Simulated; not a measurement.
Computed results, one entry a study.

```
! title: Effective band structure of K2NaScF6
! method: DFT, r2SCAN, plane-wave PAW, default files, scalar-relativistic
! program: unnamed code
! settings: cutoff 500 eV, 6×6×6 k-mesh, Fermi-Dirac occupations, smearing width 0.02 eV, photon energies (21.2, 60, 600, 1486.7, 5950) eV, gaussian fwhm 0.2 eV, lorentzian fwhm at zero 0.2 eV, sample temperature 300 K, light linear, analyser angle 10 deg from the beam (unpolarised) or the polarisation (linear), emission gaussian fwhm 0.3 eV, DOS k mesh 8×8×8, DOS method tetrahedron, spectral half width 0.1 eV, supercell matrix ([0, 1, 1], [1, 0, 1], [1, 1, 0]), primitive lattice ([4.23585, 0.0, 0.0], [0.0, 4.23585, 0.0], [0.0, 0.0, 4.23585]) Å, paw
! cost: 1 run, 13 s in all on 4 threads of Intel Xeon Platinum 8488C (Sapphire Rapids), shared host (the runs of this entry)
! notes: Semilocal Kohn–Sham gaps are too small.
! least gap of the main run, on its meshes and path: 7.84 eV
! valence top among the solved points: 0.00 eV, weight 0.93 at (0.50, 0.50, 0.50) of the small cell's zone
! conduction bottom among the solved points: 7.84 eV, weight 0.98 at (0.00, 0.00, 0.00) of the small cell's zone
! weight of the stored levels near the edges (6 eV each way at most) held by levels of under half a state: 20 %, in 9.5 levels a point
! strongest listed peak within 13 eV of the zero, at 1486.7 eV: 9.7 eV binding, mostly K 3p
! strongest listed peak within 13 eV of the zero, at 21.2 eV: 0.3 eV binding, mostly F 2p
! Sc 3d centre of the filled part: -5.24 eV (1.4 states an atom)
CELL_PARAMETERS angstrom
0.00000 4.23585 4.23585
4.23585 0.00000 4.23585
4.23585 4.23585 0.00000
ATOMIC_POSITIONS crystal
Sc 0.00000 0.00000 0.00000
K 0.75000 0.75000 0.75000
K 0.25000 0.25000 0.25000
Na 0.50000 0.50000 0.50000
F 0.76580 0.76580 0.23420
F 0.23420 0.23420 0.76580
F 0.76580 0.23420 0.76580
F 0.23420 0.76580 0.76580
F 0.23420 0.76580 0.23420
F 0.76580 0.23420 0.23420
```

[Logs are printed without paths, hosts, clocks, repeated set-up lines and the standing remarks that a program may print on its own settings, such as how far it seeks lower states.]

[Hosts, paths, dates, database ids (printed as entryN), source tags and the programs' standing remarks are cut or masked in the printed files.]

[Maps of the electrostatic potential energy from the program leave out the sawtooth potential of an applied field or a dipole correction, so their vacuum need not be flat; work functions include it.]
